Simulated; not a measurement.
# Second-order optical response of Sn2SeS (model structure)

Aim: the second-order susceptibility of Sn2SeS (model structure), which has no centre of inversion. The structure is a model built here, which may or may not match a known phase.

Calculated with an electronic-structure code; DFT, PBE, plane-wave PAW, default files, scalar-relativistic, independent-particle optical response without local fields.

### 1. Starting point

The cell holds 4 atoms: 2 Sn, 1 Se and 1 S. Cell: a = 4.454 Å, b = 4.097 Å, c = 29.813 Å, α = 90.0°, β = 90.0°, γ = 90.0°. The S of the upper face replaced by Se in a single layer of SnS. Vacuum lies along c. The height across the vacuum is the one that the program set for its solve, not the one typed.

### 2. Relaxation

The structure was built or cut out here, so it is relaxed before any spectrum is computed.

This step: DFT, PBE, plane-wave PAW, default files, scalar-relativistic, relaxation.

The input, input.yaml:

```yaml
crystal:
  lattice:
    - [4.45389549, 0.0, 0.0]
    - [0.0, 4.09729611, 0.0]
    - [0.0, 0.0, 18.92544]
  atoms:
    - { symbol: Sn, position: [0.0, 0.0, 0.57942667] }
    - { symbol: Sn, position: [0.5, 0.5, 0.42057333] }
    - { symbol: Se, position: [0.5991, 0.5, 0.56130328] }
    - { symbol: S, position: [0.0991, 0.0, 0.43869672] }
  periodic: [true, true, false]
kpoints:
  mp_grid: { grid: [6, 7, 1] }
scf:
  occupations: { method: fermi_dirac, width: 0.05 }
hamiltonian:
  xc: pbe
  pseudopotentials: { kind: paw }
output:
  forces: true
  stress: true
relax:
  f_tol: 0.02
  max_steps: 50
  cell: {}
```

Started as:

```bash
$ dft run input.yaml --threads 4 --pin off --max-ram 8192MiB --backend cpu --events-out ev --progress --plain --runs-dir out
```

Numbers of over 12 decimals in the logs are rounded to 6 here.

The program printed:

```text
[...]
F+E_penalty+E_count = -18421.15251287 eV   max|allowed force component| = 9.187e-3 eV/Å   (the final SCF, on the basis selected at the relaxed cell)
  cell:  # Å, volume = 550.2269 Å³
    - [4.413349, 0.0, 0]
    - [0.0, 4.181881, 0.0]
    - [0, 0.0, 29.812739]
  atoms:
    - { symbol: Sn, position: [0.029911, 0.0, 0.363352] }
    - { symbol: Sn, position: [0.493080, 0.500000, 0.269510] }
    - { symbol: Se, position: [0.584101, 0.500000, 0.359898] }
    - { symbol: S, position: [0.091108, 0.0, 0.276861] }
[key lines of the parts left out:]
SCF converged after 8 iterations
Free energy (F): -18421.152513 eV
Fermi energy:    -3.962986 eV
P = ½ c Tr σ = -0.0359 N/m
```

The job ended after 38 s (4 threads of Intel Xeon Platinum 8488C (Sapphire Rapids), shared host; peak memory 0.96 GiB; 2.4 min of CPU time).

With the open boundary the program solves in a cell lengthened to 29.8 Å along the normal; volumes below are of that cell.

The steps of the relaxation:

| step | energy less that of the first step (eV) | largest force component (eV/Å) | volume (Å³) |
| --- | --- | --- | --- |
| 1 | 0.0000 | 0.5084 | 544.05 |
| 2 | -0.0481 | 0.3326 | 548.59 |
| 3 | -0.0653 | 0.1392 | 550.95 |
| 4 | -0.0723 | 0.0417 | 551.16 |
| 5 | -0.0734 | 0.0205 | 550.83 |
| 6 | -0.0743 | 0.0175 | 551.07 |
| 7 | -0.0746 | 0.0134 | 550.96 |
| 8 | -0.0749 | 0.0093 | 550.23 |
| 9* | -0.0751 | 0.0092 | 550.23 |

Relaxation steps marked * repeat the geometry before them on a plane-wave basis chosen anew for their cell, so energy and pressure can jump there.

The run keeps the 2 symmetry operations that it works with, so distortions that break them were not tested.

| cell as run | before | after | change |
| --- | --- | --- | --- |
| a (Å) | 4.454 | 4.413 | -0.9 % |
| b (Å) | 4.097 | 4.182 | +2.1 % |

The atoms that moved most (Å, along periodic axes as changes of fractional coordinates times the final cell, across vacuum about the mean position):

| atom | dx | dy | dz | length |
| --- | --- | --- | --- | --- |
| Sn1 | 0.132 | 0.000 | -0.133 | 0.188 |
| Se3 | -0.066 | 0.000 | 0.107 | 0.126 |
| Sn2 | -0.031 | 0.000 | 0.075 | 0.081 |
| S4 | -0.035 | 0.000 | -0.049 | 0.060 |

The relaxed structure:

```cif
data_structure
_symmetry_space_group_name_H-M 'P 1'
_symmetry_Int_Tables_number 1
_cell_length_a 4.4133
_cell_length_b 4.1819
_cell_length_c 29.8127
_cell_angle_alpha 90.000
_cell_angle_beta 90.000
_cell_angle_gamma 90.000
_cell_volume 550.23
loop_
_atom_site_label
_atom_site_type_symbol
_atom_site_fract_x
_atom_site_fract_y
_atom_site_fract_z
_atom_site_occupancy
Sn1 Sn 0.02991 0.00000 0.36335 1
Sn2 Sn 0.49308 0.50000 0.26951 1
Se3 Se 0.58410 0.50000 0.35990 1
S4 S 0.09111 0.00000 0.27686 1
```

The relaxation ends with a largest force component of 0.0092 eV/Å.

### 3. Ground state and bands

First the ground state: is it a metal or has it a gap?

This step: DFT, PBE, plane-wave PAW, default files, scalar-relativistic, ground state.

The input, input.yaml:

```yaml
crystal:
  lattice:
    - [4.4133488213, 0.0, 0.0]
    - [0.0, 4.1818810384, 0.0]
    - [0.0, 0.0, 29.8127387099]
  atoms:
    - { symbol: Sn, position: [0.0299105333, 0.0, 0.3633517484] }
    - { symbol: Sn, position: [0.4930804, 0.5, 0.2695098318] }
    - { symbol: Se, position: [0.5841014977, 0.5, 0.3598982699] }
    - { symbol: S, position: [0.0911075691, 0.0, 0.276861179] }
  periodic: [true, true, false]
kpoints:
  mp_grid: { grid: [6, 7, 1] }
  band_path:
    path:
      - [0.0, 0.0, 0.0]
      - [-0.5, 0.0, 0.0]
      - [-0.5, -0.5, 0.0]
      - [0.0, -0.5, 0.0]
      - [0.0, 0.0, 0.0]
      - [-0.5, -0.5, 0.0]
    npoints: 12
scf:
  occupations: { method: fermi_dirac, width: 0.05 }
  n_extra_bands: 8
hamiltonian:
  xc: pbe
  pseudopotentials: { kind: paw }
output:
  forces: true
  stress: true
  populations: true
  write_bands: true
  write_density: true
  write_potential: true
  elf: true
  volumetric_format: npy
```

The program printed:

```text
[...]
Crystal: 4 atoms, lattice volume = 550.227 Å³
Basis set: ecut = 420 eV, 10709 PW (Γ), exchange–correlation on 60×60×400 points (8 copies of the dense FFT grid, shifted against one another)
Bands: 33, of which v1, the nominal top of the filled ones, is band 25 counted from 1 (24 counted from 0)
[...]
k-points: 16 of 42 (time reversal used)
[...]
SCF 1 converged in 8 iterations: F = -18421.152513 eV  dr2 = 4.82e-8
[...]
SCF converged after 8 iterations
Free energy (F): -18421.152513 eV
[...]
Fermi energy:    -3.963021 eV
[...]
```

Run time: 14 s. Hardware: 4 threads; peak memory 1.3 GiB; 54 s of CPU time.

Numbers from this step:

```
free energy                  : -18421.1525 eV
Fermi energy                 : -3.963 eV
gap by band count            : 1.301 eV
electrons                    : 50
symmetry operations          : 2
gap on the path              : 1.171 eV
least direct gap on the path : 1.259 eV
```

There is a gap, 1.17 eV on the path. The cell is left with forces up to 0.01 eV/Å after its relaxation.

### 4. Spectrum

The spectrum is a sum over vertical transitions between filled and empty bands at the fixed density, so many empty bands are needed.

This step: DFT, PBE, plane-wave PAW, default files, scalar-relativistic, independent-particle optical response without local fields.

input.yaml, the sections that differ from step 3:

```yaml
kpoints:
  mp_grid: { grid: [6, 7, 1] }
scf:
  occupations: { method: fixed }
output:
  optics:
    e_range: [0, 10]
    de: 0.05
    sigma: 0.1
    nscf_kmesh: { grid: [12, 12, 1] }
    bands: { spectra_wanted_up_to: 10 }
# crystal, hamiltonian: as in step 3
```

The program printed:

```text
[...]
Crystal: 4 atoms, lattice volume = 550.227 Å³
Basis set: ecut = 420 eV, 10709 PW (Γ)
Bands: 30, of which v1, the nominal top of the filled ones, is band 25 counted from 1 (24 counted from 0)
Symmetry: 2 space group operations
[...]
k-points: 16 of 42 (time reversal used)
[...]
SCF iter   1: F=—  HF=-18421.155155 eV  |F-HF|=—  |Δ(HF+E_count)|=         —  Δρ=8.16e-4  dr2=9.44e-3  ethr=1.77e-3  ⟨swp⟩=8.0  Hψ=2128  notcnv=0  defer=47
[...]
SCF iter  14: F=-18421.152549 eV  HF=-18421.152549 eV  |F-HF|=7.28e-11  |Δ(HF+E_count)|=  7.28e-12  Δρ=3.37e-9  dr2=1.15e-13  ethr=1.00e-12  ⟨swp⟩=18.1  Hψ=2217  notcnv=0
SCF 1 converged in 14 iterations: F = -18421.152549 eV  dr2 = 1.15e-13
[...]
NSCF: frozen V_eff on 49 k-points
[...]
output.optics: what the bands over the 76 summed would add to eps1, eps2 and the energy-loss function is held between a lower and an upper bound (8 Lanczos steps). eps1, eps2 and their loss function (loss_summed_bands) are given on every row as the summed bands alone make them. Along an axis, on a row where the two bounds hold the loss function to about 1 % of the greater of itself and 0.5 % of |1/eps|, its cell (loss_completed) is given, with the completed eps1 and eps2 that it is formed of (a cell that is left empty reads nan in the table and null in the record). The two bounds hold it so along every axis on all 201 rows up to 10.000 eV. [rest of the remark cut]
SCF converged after 14 iterations
Free energy (F): -18421.152549 eV
[...]
Internal energy: -18421.152549 eV  (E = F + TS)
E sigma→0 (E₀):  -18421.152549 eV
Fermi energy:    -4.609574 eV
[...]
--- Band table (eV; the first three rows and the last of 16) ---
  k-point 0: bands = [... 21 lower, -7.5149, -6.2630, -6.2538, -4.9159, -2.8859, -1.4667 (-1.4667°), -0.6792 (-0.6800°), -0.4657, ... 1 higher]
  k-point 1: bands = [... 21 lower, -7.2927, -6.2770, -5.8490, -4.9986, -2.7691, -1.3913 (-1.3913°), -1.1375 (-1.1374°), -0.7113, ... 1 higher]
  k-point 2: bands = [... 21 lower, -6.8624, -6.1615, -5.3171, -5.1236, -2.6258, -2.3884, -1.7713, -1.3499, ... 1 higher]
  k-point 15: bands = [... 21 lower, -7.6814, -7.5038, -6.2466, -5.9483, -1.2753, -1.0508, -0.1685, 0.0051, ... 1 higher]
  ° read free of the cell's end (the report's vacuum.weakly_bound_levels)
```

Wall time 1.7 min (4 threads); peak memory 2.6 GiB.

Numbers from this step:

```
static polarisability along x                         : 7.882 Å
onset (0.5 % absorbance, or the direct gap if higher) : 1.259 eV
strongest absorbance peak                             : 2.206 eV
peak absorbance                                       : 24.60 %
least direct gap on the mesh                          : 1.259 eV
bands summed                                          : 76
spectra valid up to                                   : 14.72 eV
program's estimate of the k-sum error in Im epsilon   : 0.08 %
electrons in the f-sum                                : 20.94
```

The absorbance of the free sheet has structure finer than the step of the table below, so its rows give means over 0.25 eV, whole bins alone (the curve runs from 0 to 10 eV). Peaks (eV: height): E ∥ x 2.200: 24.6, 2.900: 19.2, 3.550: 16.7, 8.000: 9.81; E ∥ y 2.200: 22.3, 2.900: 19.4, 3.550: 16.7, 7.900: 10.4.

The absorbance of the free sheet by photon energy; means over each step:

| photon energy (eV) | E ∥ x (%) | E ∥ y (%) |
| --- | --- | --- |
| 0.75 | 0 | 0 |
| 1.00 | 0.0300 | 9.3e-4 |
| 1.25 | 2.18 | 0.423 |
| 1.50 | 3.66 | 4.87 |
| 1.75 | 3.40 | 6.23 |
| 2.00 | 11.3 | 9.92 |
| 2.25 | 22.0 | 20.4 |
| 2.50 | 16.9 | 17.6 |
| 2.75 | 14.4 | 16.5 |
| 3.00 | 17.3 | 16.7 |
| 3.25 | 12.5 | 12.0 |
| 3.50 | 15.1 | 15.4 |
| 3.75 | 12.7 | 14.1 |
| 4.00 | 10.7 | 11.6 |
| 4.25 | 10.7 | 11.0 |
| 4.50 | 9.42 | 9.35 |
| 4.75 | 8.20 | 8.79 |
| 5.00 | 8.18 | 9.11 |
| 5.25 | 7.58 | 8.15 |
| 5.50 | 6.64 | 7.48 |
| 5.75 | 6.63 | 7.73 |
| 6.00 | 6.76 | 8.62 |
| 6.25 | 7.55 | 7.85 |
| 6.50 | 7.43 | 8.64 |
| 6.75 | 7.71 | 8.26 |
| 7.00 | 6.95 | 6.43 |
| 7.25 | 6.65 | 5.78 |
| 7.50 | 6.95 | 6.22 |
| 7.75 | 6.00 | 6.94 |
| 8.00 | 9.18 | 9.04 |
| 8.25 | 7.73 | 7.26 |
| 8.50 | 7.41 | 7.35 |
| 8.75 | 7.75 | 7.67 |
| 9.00 | 7.03 | 6.09 |
| 9.25 | 6.14 | 5.50 |
| 9.50 | 5.84 | 4.88 |
| 9.75 | 5.00 | 4.30 |

### 5. Second-order susceptibility

The static χ(2) follows from first-order wave functions by the 2n+1 theorem, local fields included.

This step: DFT, PBE, plane-wave PAW, default files, scalar-relativistic, static second-order response by perturbation theory.

input.yaml, as its differences from that of step 4:

```diff
@@ -18,8 +18,3 @@
   pseudopotentials: { kind: paw }
-output:
-  optics:
-    e_range: [0, 10]
-    de: 0.05
-    sigma: 0.1
-    nscf_kmesh: { grid: [12, 12, 1] }
-    bands: { spectra_wanted_up_to: 10 }
+dielectric:
+  raman: true
```

The program printed:

```text
[...]
Crystal: 4 atoms, lattice volume = 550.227 Å³
Basis set: ecut = 420 eV, 10709 PW (Γ), exchange–correlation on 60×60×400 points (8 copies of the dense FFT grid, shifted against one another)
Bands: 30, of which v1, the nominal top of the filled ones, is band 25 counted from 1 (24 counted from 0)
[...]
k-points: 22 of 42 (irreducible under 1 space group operation, time reversal used)
[...]
SCF 1 converged in 12 iterations: F = -18421.152513 eV  dr2 = 6.12e-11
[...]
DFPT response loops at Γ: preconditioner auto → none (the input reference at scf.mixing.eps_inf says where Resta's filter doesn't serve); β = 0.50; Broyden in place of MSR1
[...]
Bands: 26, of which v1, the nominal top of the filled ones, is band 25 counted from 1 (24 counted from 0)
k-points: 98 of 392 (time reversal used)
[...]
SCF 1 converged in 8 iterations: F = -18421.134974 eV  dr2 = 5.87e-12
[...]
SCF converged after 12 iterations
Free energy (F): -18421.152513 eV
[...]
Fermi energy:    -4.609659 eV
[...]
ε∞ (high-frequency dielectric tensor):
[...]
α∞ (the layer's polarisability for a field applied outside it; Å, Gaussian; ε∞ is over the cell's 29.813 Å):
[...]
solved inside a basis spanned on kpoints, on 14×14×2 k-points: ε∞ is read to err by 2.0e-2, Z* by 2.3e-2 e (field_mesh: kpoints solves on kpoints); Z* is corrected for what the basis lacks
[...]
```

Wall time 14 min (4 threads); peak memory 4.1 GiB.

This step gave:

| Quantity | Value |
| --- | --- |
| largest chi(2) component at low energy | 338.5 nm pm/V |

Static second-order susceptibility, cell value times cell height. Chi2, by row:

| component | χ(2) (nm·pm/V) |
| --- | --- |
| xxx | 185.4 |
| xxz | 5.55 |
| xyy | 338.5 |
| yyz | 6.38 |

### 6. Summary of results

```json
{
 "gap on the path": "1.17 eV",
 "least direct gap on the path": "1.26 eV",
 "static polarisability along x": "7.88 Å",
 "onset (0.5 % absorbance, or the direct gap if higher)": "1.26 eV",
 "strongest absorbance peak": "2.21 eV",
 "peak absorbance": "24.6 %",
 "largest chi(2) component at low energy (second-order susceptibility)": "339 nm pm/V"
}
```

The largest component at low energy is 339 nm pm/V. In the base spectrum excitons and phonon-assisted transitions are missing, and so are local fields; PBE gaps are as a rule too small, which pulls the onset down and the polarisability up. In the base run ε includes the program's bounded estimate of what the bands above those summed add. Spin-orbit coupling is left out although heavy atoms are present. In the base run the cell is 29.8 Å high, and the in-plane polarisability is (ε − 1) times that height over 4π; a run in another cell uses its own height.

[Logs are printed without paths, hosts, clocks, repeated set-up lines and the standing remarks that a program may print on its own settings, such as how far it seeks lower states.]

[Hosts, paths, dates, database ids (printed as entryN), source tags and the programs' standing remarks are cut or masked in the printed files.]
